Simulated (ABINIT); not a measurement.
BiTeI (P3m1), treated twice.

The structure is trigonal, space group P3m1 (No. 156). The conventional cell has a = 4.339 Å, b = 4.339 Å, c = 6.854 Å, α = 90.00°, β = 90.00°, γ = 120.00°. Bi has 3 Te at 3.02 Å and 3 I at 3.25 Å nearest. Nearest to Te lie 3 Bi at 3.02 Å. Nearest to I lie 3 Bi at 3.25 Å. Farther neighbours and most contacts between anions are not listed.

```
Bi Te I
1.0
     4.33900    0.00000    0.00000
    -2.16950    3.75768    0.00000
     0.00000    0.00000    6.85400
Bi Te I
1 1 1
Direct
  0.00000 0.00000 0.92105
  0.66667 0.33333 0.67495
  0.33333 0.66667 0.22330
```

 The runs that relaxed it are not among those shown. Spin-orbit coupling is left out unless a run names it.

The first (ABINIT, G0W0 on LDA, norm-conserving files, 3×3×2 mesh, 116 bands, screening to 108.8 eV, Godby-Needs plasmon pole) moved the gap on the mesh from 1.11 eV to 1.59 eV.

Q: What gap does the second give (ABINIT, QSGW on LDA, norm-conserving files, 3×3×2 mesh, 116 bands, screening to 108.8 eV, Godby-Needs plasmon pole, carried to self-consistency)?

1.80 eV, that is +0.22 eV from the first. Updating levels and orbitals weakens the screening, and without vertex terms the gap overshoots.

The 3×3×2 mesh is coarse for this cell, which bears on the long-range parts of exchange and screening.

Where an edge is built on 6p states of lead, bismuth or thallium, scalar-relativistic gaps usually stand too wide, by a few tenths to over one eV.

Wall times in the study that this comes from, which may hold more runs than are used here (ABINIT, LDA, BiTeI, 3 atoms, cutoff 39 Ha), all on 8 MPI ranks of Arm Neoverse N1, shared host:

| run | k-mesh | bands | screening cutoff | frequencies | runs | wall time |
| --- | --- | --- | --- | --- | --- | --- |
| SCF | 6×6×4 | – | – | – | 1 | 2 min |
| states at fixed density | 3×3×2 | 126 | – | – | 1 | 1.7 min |
| screening | 3×3×2 | 116 | 4 Ha | plasmon pole | 1 | 73 s |
| G0W0 self-energy | 3×3×2 | 116 | 4 Ha | plasmon pole | 1 | 18 s |
| QSGW self-energy, one cycle | 3×3×2 | 116 | 4 Ha | plasmon pole | 6 | 2 to 2.7 min each |
| screening, one cycle | 3×3×2 | 116 | 4 Ha | plasmon pole | 10 | 23 to 56 s each |

Each time is that of one step. Some steps read the files of earlier runs, which need not all be listed here.

[Paths, hosts, dates, memory and timing lines, banners, echoed tables and standing remarks are left out of the program output.]

[Logs are printed without paths, hosts, clocks, repeated set-up lines and the standing remarks that a program may print on its own settings, such as how far it seeks lower states.]

[Runs of the session that timed out or met a known fault of the program may be left out.]

[Hosts, paths, dates, database ids (printed as entryN), source tags and the programs' standing remarks are cut or masked in the printed files.]

[G0W0 gaps are taken among the corrected bands and points alone; a level outside them can change the order at an edge.]

[Where the unnamed code stands beside ABINIT at settings called matched, ABINIT's density can come from a denser mesh and the files from another edition; pairs whose starting gaps differed by over 0.03 eV were left out, so agreement reads better than it is.]
